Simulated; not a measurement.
## AlHO2: complex band structure

Wanted: the complex bands of AlHO2 across its gap.

Program: an electronic-structure code. Level of theory: PBE DFT, plane waves, PAW files, in the first sound run; inputs show where later runs differ. Results are calculated unless marked as measured.

### 1. The structure

Symmetry: Cmc2_1, No. 36, orthorhombic system. The conventional cell has a = 2.862 Å, b = 11.955 Å, c = 3.701 Å, α = 90.00°, β = 90.00°, γ = 90.00°. Nearest to Al lie 6 O at 1.88 to 1.94 Å. Nearest to H lie 1 O at 1.00 Å. Nearest to O lie 4 Al at 1.88 to 1.94 Å. Nearest to O lie 2 H at 1.00 to 1.63 Å and 2 Al at 1.89 Å. Farther neighbours and most contacts between anions are not listed.

Structure file:

```cif
data_structure
_symmetry_space_group_name_H-M 'P 1'
_symmetry_Int_Tables_number 1
_cell_length_a 6.1465
_cell_length_b 6.1465
_cell_length_c 3.7007
_cell_angle_alpha 90.000
_cell_angle_beta 90.000
_cell_angle_gamma 153.070
_cell_volume 63.32
loop_
_atom_site_label
_atom_site_type_symbol
_atom_site_fract_x
_atom_site_fract_y
_atom_site_fract_z
_atom_site_occupancy
Al1 Al 0.31903 0.68097 0.74878 1
Al2 Al 0.68097 0.31903 0.24878 1
H3 H 0.98046 0.01954 0.56154 1
H4 H 0.01954 0.98046 0.06154 1
O5 O 0.70906 0.29094 0.74814 1
O6 O 0.29094 0.70906 0.24814 1
O7 O 0.92189 0.07811 0.75282 1
O8 O 0.07811 0.92189 0.25282 1
```

### 2. The bulk crystal and its band edges

The energy window and the wavevectors of the next steps follow from the band edges, so these are searched first, off the mesh as well.

input.yaml reads:

```yaml
crystal:
  lattice:
    - [1.43122661, -5.97758041, 0.0]
    - [1.43122661, 5.97758041, 0.0]
    - [0.0, 0.0, 3.70066778]
  atoms:
    - { symbol: Al, position: [0.31902984, 0.68097016, 0.74877978] }
    - { symbol: Al, position: [0.68097016, 0.31902984, 0.24877978] }
    - { symbol: H, position: [0.98045756, 0.01954244, 0.56154295] }
    - { symbol: H, position: [0.01954244, 0.98045756, 0.06154295] }
    - { symbol: O, position: [0.7090599, 0.2909401, 0.74814224] }
    - { symbol: O, position: [0.2909401, 0.7090599, 0.24814224] }
    - { symbol: O, position: [0.92189033, 0.07810967, 0.75282004] }
    - { symbol: O, position: [0.07810967, 0.92189033, 0.25282004] }
kpoints:
  mp_grid: { grid: [8, 8, 6] }
  band_path: { path: [VBM, CBM], npoints: 30 }
scf:
  occupations: { method: fixed }
hamiltonian:
  xc: pbe
output:
  eigenvalues: true
```

Started as:

```bash
dft run input.yaml --threads 2 --pin off --max-ram 4096MiB --backend cpu --events-out ev --progress --plain --runs-dir out
```

Numbers of over 12 decimals in the logs are rounded to 6 here.

The program printed:

```text
basis.fft_grid_basis auto: the FFT boxes are laid along the combinations [[1, 1, 0], [0, 1, 0], [0, 0, 1]] of the cell's own vectors, 2.862, 6.147 and 3.701 Å long. The dense box has 20×45×25 points. Along the cell's own vectors, as sized, it would have 45×45×25, 2.25 times as many. Of the 4 symmetry operations that the crystal satisfies within crystal.symmetry.tolerance (time reversal apart; of a slab, those that ke [...]
Engine: dft, aarch64-unknown-linux-gnu
Pseudopotentials: kind: paw
Pseudopotential: Al, paw, valence charge 3, recommended cutoff 420 eV (normal), Al.paw
Pseudopotential: H, paw, valence charge 1, recommended cutoff 420 eV (normal), H.paw
Pseudopotential: O, paw, valence charge 6, recommended cutoff 420 eV (normal), O.paw
Functional definition: PBE
  parameter kappa = 0.804
  parameter beta = 0.066725
  exchange = pbe_x(kappa = kappa, mu = beta*pi^2/3)
  correlation = pbe_c(beta = beta)
Crystal: 8 atoms, lattice volume = 63.320 Å³
Basis set: ecut = 420 eV, 1227 PW (Γ), FFT grids on a1+a2, a2, a3
Bands: 24, of which v1, the nominal top of the filled ones, is band 16 counted from 1 (15 counted from 0)
Symmetry: 4 space group operations
Space group: Cmc21 (ITA 36), of the structure as read, at distance tolerance 4.0e-5 Å
k-points: 84 of 384 (time reversal used)
Non-local potential: Al, projectors of the file, l = 0: 2, l = 1: 2, l = 2: 1
Non-local potential: H, projectors of the file, l = 0: 2, l = 1: 1
Non-local potential: O, projectors of the file, l = 0: 2, l = 1: 2, l = 2: 1
PAW form: soft (Blöchl's): semilocal exchange-correlation on the pseudo side does not see the compensation charge
PAW one-centre angular grid: Al, 110 points (default); XC on 64 Gauss nodes
PAW one-centre angular grid: H, 110 points (default); XC on 64 Gauss nodes
PAW one-centre angular grid: O, 110 points (default); XC on 64 Gauss nodes
Initial density: superposition of atomic densities (neutral atoms: chi_scale 0, normalization atom), corrected by the library's trained network
Initial wavefunctions: pseudopotential atomic-orbital guess
Functional: x = pbe(κ = 0.804, μ = 0.219515), c = pbe(β = 0.066725)
SCF iter   1: F=—  HF=-3384.804785 eV  |F-HF|=—  |Δ(HF+E_count)|=         —  Δρ=2.25e-3  dr2=3.53e-3  ethr=1.77e-3  ⟨swp⟩=5.1  Hψ=8652  notcnv=0  defer=475
preconditioner: auto → none  [insulator: Δε(μ)=5.499 eV  Ē_g=18.192 eV  n_scr=14 (ndim 8)  ℏωp=26.4 eV  f_vac=0.031  ε∞_Penn≈3.1]
SCF iter   2: F=—  HF=-3384.802775 eV  |F-HF|=—  |Δ(HF+E_count)|=   2.01e-3  Δρ=1.20e-3  dr2=4.11e-4  ethr=1.10e-5  ⟨swp⟩=2.5  Hψ=4148  notcnv=0  defer=504
SCF iter   3: F=—  HF=-3384.802694 eV  |F-HF|=—  |Δ(HF+E_count)|=   8.07e-5  Δρ=5.41e-4  dr2=7.04e-5  ethr=1.28e-6  ⟨swp⟩=2.0  Hψ=2973  notcnv=0  defer=504
SCF iter   4: F=—  HF=-3384.802702 eV  |F-HF|=—  |Δ(HF+E_count)|=   7.71e-6  Δρ=3.01e-4  dr2=2.67e-5  ethr=2.20e-7  ⟨swp⟩=2.0  Hψ=2874  notcnv=0  defer=440
SCF iter   5: F=—  HF=-3384.802706 eV  |F-HF|=—  |Δ(HF+E_count)|=   4.01e-6  Δρ=6.70e-5  dr2=1.13e-6  ethr=8.33e-8  ⟨swp⟩=2.0  Hψ=2729  notcnv=0  defer=496
SCF iter   6: F=-3384.802707 eV  HF=-3384.802707 eV  |F-HF|=7.55e-8  |Δ(HF+E_count)|=   1.20e-6  Δρ=1.79e-5  dr2=8.58e-8  ethr=3.13e-10  ⟨swp⟩=8.2  Hψ=10422  notcnv=0
SCF 1 converged in 6 iterations: F = -3384.802707 eV  dr2 = 8.58e-8
  greatest PAW one-centre occupation: 0.862 electrons in one spin orbital (limit 2), on the O atom at site 7 (counted from 0), in its partial waves of l = 0
NSCF: frozen V_eff on 52 k-points
NSCF: frozen V_eff on 52 k-points
[...]
SCF converged after 6 iterations
Free energy (F): -3384.802707 eV
Harris-Foulkes:  -3384.802707 eV  (|F-HF|=7.55e-8)
Internal energy: -3384.802707 eV  (E = F + TS)
E sigma→0 (E₀):  -3384.802707 eV
Fermi energy:    5.356704 eV
--- Per-component energies (eV) ---
  E_band       = -50.870337
  E_kinetic    = 797.076618
  E_local      = -1619.459866  (includes V_loc(G=0)·N_el)
  E_nonlocal   = 213.859081
  E_hartree    = 589.257892
  E_xc         = -398.555819
  E_vxc        = -465.886495  (∫ρ·V_xc dr)
  E_paw        = -1571.103749  (= ΣΔE_a)
  E_vpaw       = -154.976046  (= ΣTr[D̂ρ^β])
  E_aug_tail   = 0.007857  (compensation charges beyond the density's cutoff)
  E_ewald      = -1395.884721
  E_smearing   = -0.000000  (= −TS)
  E_closure    = -0.000000  (closes the sum)
  Σ components = -3384.802707   (vs F -3384.802707, Δ=0.00e0)
--- Band table (eV; the first three rows and the last of 84) ---
  k-point 0: bands = [... 12 lower, 4.0179, 4.6336, 4.6542, 5.3521, 10.9227, 14.5362, 14.8903, 15.5442, ... 4 higher]
  k-point 1: bands = [... 12 lower, 3.9868, 4.1594, 4.5083, 5.1454, 11.5100, 14.8734, 15.1280, 15.2915, ... 4 higher]
  k-point 2: bands = [... 12 lower, 3.9226, 4.2628, 4.3202, 4.6283, 12.7082, 14.7517, 14.9942, 15.4922, ... 4 higher]
  k-point 83: bands = [... 12 lower, 4.0878, 4.0878, 4.7693, 4.7693, 14.2023, 14.2023, 15.3932, 15.3932, ... 4 higher]
```

Wall time 27 s (2 threads of Arm Neoverse N1, shared host); peak memory 0.38 GiB.

The column dr2 measures how far the density is from self-consistency, as an energy; F and HF (Harris–Foulkes) agree once it is small.

This step gave:

- free energy: -3384.8027 eV
- Fermi energy: 5.357 eV
- gap on the k-mesh: 5.566 eV
- gap on path: 5.566 eV, by band count; negative where bands overlap
- direct gap on path: 5.571 eV
- edge places on path: 0, 2.195 1/A along the path

Electronic bands along the path, in eV, zero at the Fermi level (highest filled level under fixed occupations); v1 is the highest filled band, c1 the lowest empty one:

| point | v4 | v3 | v2 | v1 | c1 | c2 |
| --- | --- | --- | --- | --- | --- | --- |
| VBM | -1.64 | -1.46 | -1.16 | 0.00 | 6.93 | 7.80 |
| halfway | -2.09 | -1.60 | -1.04 | -0.93 | 9.33 | 10.42 |
| CBM | -1.34 | -0.72 | -0.70 | 0.00 | 5.57 | 9.18 |

The searched edges give 5.57 eV, as on the mesh.

### 3. Complex bands

This step: PBE DFT, plane waves, PAW files; complex bands by layer matching along the plane's normal.

The same crystal is laid in a cell whose first two vectors span the (010) plane (indices of the standard conventional cell, whose axes can be ordered otherwise than in the bulk input). At fixed energy and wavevector in the plane the solver finds all kz, real and complex. A few wavevectors are listed, (0, 0) and (0.5, 0) in units of the plane's reciprocal vectors; the slowest state needn't be among them.

input.yaml reads:

```yaml
crystal:
  lattice:
    - [3.70066778, 0.0, 0.0]
    - [0.0, 2.86245322, 0.0]
    - [0.0, 1.43122661, 5.97758041]
  atoms:
    - { symbol: Al, position: [0.74877978, 0.31902984, 0.36194032] }
    - { symbol: Al, position: [0.24877978, 0.68097016, 0.63805968] }
    - { symbol: H, position: [0.56154295, 0.98045756, 0.03908488] }
    - { symbol: H, position: [0.06154295, 0.01954244, 0.96091512] }
    - { symbol: O, position: [0.74814224, 0.7090599, 0.5818802] }
    - { symbol: O, position: [0.24814224, 0.2909401, 0.4181198] }
    - { symbol: O, position: [0.75282004, 0.92189033, 0.15621934] }
    - { symbol: O, position: [0.25282004, 0.07810967, 0.84378066] }
kpoints:
  mp_grid: { grid: [6, 8, 8] }
scf:
  occupations: { method: fixed }
hamiltonian:
  xc: pbe
output:
  eigenvalues: true
  transmission:
    leads: [[0, 0]]
    kpoints: [[0.0, 0.0], [0.5, 0.0]]
    e_range: [-1.0, 6.57]
    de: 0.13
```

The program printed:

```text
[...]
Crystal: 8 atoms, lattice volume = 63.320 Å³
Basis set: ecut = 420 eV, 1227 PW (Γ)
Bands: 24, of which v1, the nominal top of the filled ones, is band 16 counted from 1 (15 counted from 0)
Symmetry: 4 space group operations
[...]
k-points: 84 of 384 (time reversal used)
[...]
SCF iter   1: F=—  HF=-3384.804781 eV  |F-HF|=—  |Δ(HF+E_count)|=         —  Δρ=2.25e-3  dr2=3.52e-3  ethr=1.77e-3  ⟨swp⟩=5.1  Hψ=8652  notcnv=0  defer=475
[...]
SCF iter   6: F=-3384.802707 eV  HF=-3384.802707 eV  |F-HF|=8.05e-8  |Δ(HF+E_count)|=   1.23e-6  Δρ=1.81e-5  dr2=8.70e-8  ethr=3.13e-10  ⟨swp⟩=8.2  Hψ=10461  notcnv=0
SCF 1 converged in 6 iterations: F = -3384.802707 eV  dr2 = 8.70e-8
[...]
transmission: 8 of 16 steps passed
transmission: 16 of 16 steps passed
SCF converged after 6 iterations
Free energy (F): -3384.802707 eV
[...]
Internal energy: -3384.802707 eV  (E = F + TS)
E sigma→0 (E₀):  -3384.802707 eV
Fermi energy:    5.356708 eV
[...]
--- Band table (eV; the first three rows and the last of 84) ---
  k-point 0: bands = [... 12 lower, 4.0179, 4.6336, 4.6542, 5.3521, 10.9227, 14.5362, 14.8903, 15.5442, ... 4 higher]
  k-point 1: bands = [... 12 lower, 3.9946, 4.5212, 4.5945, 5.3528, 11.0688, 14.5268, 14.6266, 15.8321, ... 4 higher]
  k-point 2: bands = [... 12 lower, 3.9273, 4.1945, 4.4790, 5.3545, 11.4561, 14.0303, 14.6964, 16.2058, ... 4 higher]
  k-point 83: bands = [... 12 lower, 3.8865, 3.8865, 4.5100, 4.5100, 14.8369, 14.8369, 16.7644, 16.7644, ... 4 higher]
--- Transmission ---
  basis      : 93 plane waves across, 8 finite elements along
  points     : 2, as listed
  energies   : 59 from -1.000000 to 6.540000 eV about the Fermi level, 0.130000 eV apart; the leads are filled to 2.782974 eV, and channels, transmission and decay are at 2.770000 eV
  crystal 0  : H2O4Al2, at the sites [0, 0], period 5.9776 Å: whole cells are its period
    offset         : up to 0.0000 Å between an atom of the period and one for which it stands
    channels       : 0.000000e0 a spin
    conductance    : none, the energies end too early or step too widely for 300 K: set another output.transmission.e_range or a lower de, or, where they end at an eighth of basis.ecutwfc, a higher one
    slowest decay  : 0.4052 /Å at (0.0000, 0.0000)
```

Wall time 22 s (2 threads); peak memory 0.38 GiB.

This step gave:

```
level to which the leads are filled                       : 2.783 eV from the Fermi level
decay constant at the filling level, zone centre          : 0.4052 Å⁻¹
decay constant at the filling level, slowest listed point : 0.4052 Å⁻¹
```

K parallel (0, 0); values up to 1.5 1/Å, a degenerate pair printed once or twice; energies at which all values exceed this have no row. Im kz of the slowest decaying states against energy, zero at the highest filled level on the SCF mesh:

| energy (eV) | decay 1 (Å⁻¹) | decay 2 (Å⁻¹) | decay 3 (Å⁻¹) | decay 4 (Å⁻¹) |
| --- | --- | --- | --- | --- |
| -1.00 | 0.469 | 0.658 | - | - |
| -0.74 | 0.594 | 0.683 | - | - |
| -0.35 | 0.200 | 0.388 | 0.696 | 0.714 |
| -0.09 | 0.255 | 0.498 | 0.641 | 0.733 |
| 0.04 | 0.276 | 0.543 | 0.663 | 0.744 |
| 0.17 | 0.294 | 0.583 | 0.755 | 1.05 |
| 0.56 | 0.336 | 0.670 | 0.811 | 1.17 |
| 0.82 | 0.357 | 0.700 | 0.876 | 1.12 |
| 1.08 | 0.374 | 0.716 | 0.963 | 1.14 |
| 1.47 | 0.392 | 0.728 | 1.14 | 1.18 |
| 1.73 | 0.400 | 0.732 | 1.13 | 1.22 |
| 1.99 | 0.405 | 0.734 | 1.05 | 1.27 |
| 2.38 | 0.408 | 0.734 | 0.983 | 1.28 |
| 2.64 | 0.407 | 0.732 | 0.956 | 1.25 |
| 2.90 | 0.403 | 0.729 | 0.935 | 1.23 |
| 3.16 | 0.397 | 0.726 | 0.918 | 1.20 |
| 3.55 | 0.382 | 0.718 | 0.897 | 1.17 |
| 3.81 | 0.367 | 0.712 | 0.885 | 1.14 |
| 4.07 | 0.350 | 0.704 | 0.874 | 1.11 |
| 4.46 | 0.314 | 0.692 | 0.858 | 1.07 |
| 4.72 | 0.283 | 0.682 | 0.847 | 1.05 |
| 4.98 | 0.242 | 0.672 | 0.836 | 1.02 |
| 5.37 | 0.146 | 0.654 | 0.820 | 0.974 |
| 5.63 | 0.641 | 0.809 | 0.944 | 1.34 |
| 5.89 | 0.626 | 0.797 | 0.913 | 1.34 |
| 6.28 | 0.603 | 0.779 | 0.865 | 1.33 |
| 6.54 | 0.585 | 0.766 | 0.831 | 1.32 |

K parallel (0.5, 0); values up to 1.5 1/Å, a degenerate pair printed once or twice; energies at which all values exceed this have no row. The Im kz of the slowest decaying states by energy, zero at the highest filled level on the SCF mesh:

| energy (eV) | decay 1 (Å⁻¹) | decay 2 (Å⁻¹) | decay 3 (Å⁻¹) | decay 4 (Å⁻¹) |
| --- | --- | --- | --- | --- |
| -1.000 | 0.0463 | 0.0463 | 0.740 | 1.32 |
| -0.480 | 0.190 | 0.190 | 0.966 | 1.31 |
| 0.040 | 0.424 | 0.424 | 1.07 | 1.29 |
| 0.560 | 0.553 | 1.14 | 1.25 | - |
| 0.950 | 0.63 | 0.630 | 1.17 | 1.21 |
| 1.470 | 0.723 | 0.723 | 1.15 | 1.15 |
| 1.990 | 0.812 | 1.08 | 1.23 | - |
| 2.510 | 0.896 | 0.992 | 1.25 | - |
| 3.030 | 0.912 | 0.963 | 1.25 | 1.48 |
| 3.550 | 0.847 | 1.01 | 1.01 | 1.26 |
| 3.940 | 0.805 | 1.02 | 1.26 | 1.42 |
| 4.460 | 0.757 | 1.03 | 1.26 | 1.38 |
| 4.980 | 0.711 | 1.03 | 1.25 | 1.35 |
| 5.500 | 0.665 | 1.02 | 1.02 | 1.24 |
| 6.020 | 0.617 | 1.00 | 1.23 | 1.27 |
| 6.540 | 0.562 | 0.975 | 1.22 | 1.23 |

At the listed wavevectors the last open channel is at -0.61 eV and the next at +5.63 eV on the grid, wider than the gap, since narrow bands can fall between grid energies. At +2.77 eV, the grid energy nearest the filling level (the middle of the gap on the SCF mesh), the slowest state at the listed wavevectors decays with κ = 0.405 Å⁻¹, its amplitude falling by e over 2.5 Å. Through 1 nm of this crystal that state's transmission falls by exp(−2 × 0.405 Å⁻¹ × 10 Å) = 3.0e-4.

### 4. Decay over the two-dimensional zone

The listed points could miss the slowest state, so one energy near mid-gap is solved on a mesh of 16×24.

Edit input.yaml of step 3 so:

```diff
@@ -22,6 +22,2 @@
   eigenvalues: true
-  transmission:
-    leads: [[0, 0]]
-    kpoints: [[0.0, 0.0], [0.5, 0.0]]
-    e_range: [-1.0, 6.57]
-    de: 0.13
+  transmission: { leads: [[0, 0]], kmesh: [16, 24], e_range: [2.78, 2.79], de: 0.05 }
```

The program printed:

```text
[...]
Crystal: 8 atoms, lattice volume = 63.320 Å³
Basis set: ecut = 420 eV, 1227 PW (Γ)
Bands: 24, of which v1, the nominal top of the filled ones, is band 16 counted from 1 (15 counted from 0)
Symmetry: 4 space group operations
[...]
k-points: 84 of 384 (time reversal used)
[...]
SCF iter   1: F=—  HF=-3384.804781 eV  |F-HF|=—  |Δ(HF+E_count)|=         —  Δρ=2.25e-3  dr2=3.52e-3  ethr=1.77e-3  ⟨swp⟩=5.1  Hψ=8652  notcnv=0  defer=475
[...]
SCF iter   6: F=-3384.802707 eV  HF=-3384.802707 eV  |F-HF|=8.05e-8  |Δ(HF+E_count)|=   1.23e-6  Δρ=1.81e-5  dr2=8.70e-8  ethr=3.13e-10  ⟨swp⟩=8.2  Hψ=10461  notcnv=0
SCF 1 converged in 6 iterations: F = -3384.802707 eV  dr2 = 8.70e-8
[...]
transmission: 96 of 936 steps passed
transmission: 192 of 936 steps passed
[...]
transmission: 936 of 936 steps passed
SCF converged after 6 iterations
Free energy (F): -3384.802707 eV
[...]
Internal energy: -3384.802707 eV  (E = F + TS)
E sigma→0 (E₀):  -3384.802707 eV
Fermi energy:    5.356708 eV
[...]
--- Band table (eV; the first three rows and the last of 84) ---
  k-point 0: bands = [... 12 lower, 4.0179, 4.6336, 4.6542, 5.3521, 10.9227, 14.5362, 14.8903, 15.5442, ... 4 higher]
  k-point 1: bands = [... 12 lower, 3.9946, 4.5212, 4.5945, 5.3528, 11.0688, 14.5268, 14.6266, 15.8321, ... 4 higher]
  k-point 2: bands = [... 12 lower, 3.9273, 4.1945, 4.4790, 5.3545, 11.4561, 14.0303, 14.6964, 16.2058, ... 4 higher]
  k-point 83: bands = [... 12 lower, 3.8865, 3.8865, 4.5100, 4.5100, 14.8369, 14.8369, 16.7644, 16.7644, ... 4 higher]
--- Transmission ---
  basis      : 93 plane waves across, 8 finite elements along
  points     : 117, standing for a mesh of 16 x 24
  energies   : 1 from 2.780000 to 2.780000 eV about the Fermi level; the leads are filled to 2.782974 eV, and channels, transmission and decay are at 2.780000 eV
  crystal 0  : H2O4Al2, at the sites [0, 0], period 5.9776 Å: whole cells are its period
[...]
channels       : 0.000000e0 a spin
    conductance    : none, crystal 0 has no channel at the energies, or these end too early or step too widely for 300 K: set another output.transmission.e_range or a lower de, or, where they end at an eighth of basis.ecutwfc, a higher one
    slowest decay  : 0.4050 /Å at (0.0000, 0.0000)
```

The job ended after 51 s (2 threads; peak memory 0.38 GiB; 85 s of CPU time).

Numbers from this step:

```yaml
least_decay_constant_on_the_mesh: 0.405 Å⁻¹
```

Slowest decay constant (1/Å; 0 where a channel is open) over k1 and k2. At 2.7800 eV from the Fermi level.

Ten even steps from '0' (0.41) to '9' (1.02):
```
5444555555555444
5544455555554445
5544455555554445
5554444434444455
6555443333344555
6655432222234556
6665422212224566
7665321111123566
8755321101123557
9654321000123456
9644321000123446
8544321000123445
9644321000123446
9654321000123456
8755321101123557
7665321111123566
6665422212224566
6655432222234556
6555443333344555
5554444434444455
5544455555554445
5544455555554445
5444555555555444
5444556666655444
```
Columns: k1 (b1) from -0.5 to 0.438; rows upwards: k2 (b2) from -0.5 to 0.458.

The least value on the mesh is 0.405 Å⁻¹ at +2.78 eV. At that energy the listed points give about 0.405 Å⁻¹ by interpolation, so the mesh holds no clearly slower state.

### 5. Complex bands

The same for the (100) plane, at (0, 0) and (0.5, 0), to see how the decay depends on direction.

input.yaml reads:

```yaml
crystal:
  lattice:
    - [3.70066778, 0.0, 0.0]
    - [0.0, 11.95516082, 0.0]
    - [0.0, 5.97758041, 1.43122661]
  atoms:
    - { symbol: Al, position: [0.74877978, 0.31902984, 0.0] }
    - { symbol: Al, position: [0.24877978, 0.68097016, 0.0] }
    - { symbol: H, position: [0.56154295, 0.98045756, 0.0] }
    - { symbol: H, position: [0.06154295, 0.01954244, 0.0] }
    - { symbol: O, position: [0.74814224, 0.7090599, 0.0] }
    - { symbol: O, position: [0.24814224, 0.2909401, 0.0] }
    - { symbol: O, position: [0.75282004, 0.92189033, 0.0] }
    - { symbol: O, position: [0.25282004, 0.07810967, 0.0] }
kpoints:
  mp_grid: { grid: [6, 15, 15] }
scf:
  occupations: { method: fixed }
hamiltonian:
  xc: pbe
output:
  eigenvalues: true
  transmission:
    leads: [[0, 0]]
    kpoints: [[0.0, 0.0], [0.5, 0.0]]
    e_range: [-1.0, 6.57]
    de: 0.19
```

The program printed:

```text
Error: lattice basis is severely non-reduced: shortest translation is 2.8625 Å, but the {-1,0,1}³ search on the as-given basis sees 3.7007 Å — symmetry detection works on the as-given basis, and so does FFT-grid sizing under basis.fft_grid_basis: typed, and both would misbehave. In the place of this lattice type its Niggli-reduced vectors on the same Cartesian axes, the atoms on those, and anew each key that counts a [...]
```

The job ended after 0.04 s (2 threads; peak memory 0.033 GiB).

The program refused the input before any cycle.

The program's message: “Error: lattice basis is severely non-reduced: shortest translation is 2.8625 Å, but the {-1,0,1}³ search on the as-given basis sees 3.7007 Å — symmetry detection works on the as-given basis, and so do …”

(Part 1 of 2 ends here.)

[Logs are printed without paths, hosts, clocks, repeated set-up lines and the standing remarks that a program may print on its own settings, such as how far it seeks lower states.]

[Hosts, paths, dates, database ids (printed as entryN), source tags and the programs' standing remarks are cut or masked in the printed files.]
